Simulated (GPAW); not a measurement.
# Calculated records

```
! title: Quasiparticle gap of LiCl (P6_3mc) in GPAW
! method: DFT, LDA, plane waves, PAW (and 1 further level or step)
! program: GPAW 26.7.0
! settings of one run: cutoff 600 eV, GPAW PAW setups 1.2.1 data release, 3×3×2 k-mesh, nbands 399
! cost: 4 runs, 93 s in all on 4 MPI ranks of Arm Neoverse V1, shared host (the runs of this entry)
! notes: The cell and positions are those that the Materials Project relaxed with its own functionals (PBE, PBE+U or r2SCAN), kept fixed. This is not the form that LiCl usually takes at ambient conditions. Bands and cutoff are finite, so the gap is not at the basis limit. The miss can reach some tenths of an eV and take either sign; the mesh is an error of its own. The 3×3×2 mesh is coarse for this cell, which bears on the long-range parts of exchange and screening.
! LDA gap: 5.51 eV, direct
! G0W0 gap on the mesh: 8.43 eV
! GW settings: 3×3×2 mesh, 181 bands, screening to 96 eV, Godby-Needs plasmon pole
! known limits: not at the basis limit; coarse k mesh
CELL_PARAMETERS angstrom
3.92488 0.00000 0.00000
-1.96244 3.39905 0.00000
0.00000 0.00000 6.35716
ATOMIC_POSITIONS crystal
Li 0.66667 0.33333 0.87602
Li 0.33333 0.66667 0.37602
Cl 0.66667 0.33333 0.49898
Cl 0.33333 0.66667 0.99898
```

[Paths, hosts, dates, memory and timing lines, banners, echoed tables and standing remarks are left out of the program output.]

[Logs are printed without paths, hosts, clocks, repeated set-up lines and the standing remarks that a program may print on its own settings, such as how far it seeks lower states.]

[Runs of the session that timed out or met a known fault of the program may be left out.]

[Hosts, paths, dates, database ids (printed as entryN), source tags and the programs' standing remarks are cut or masked in the printed files.]
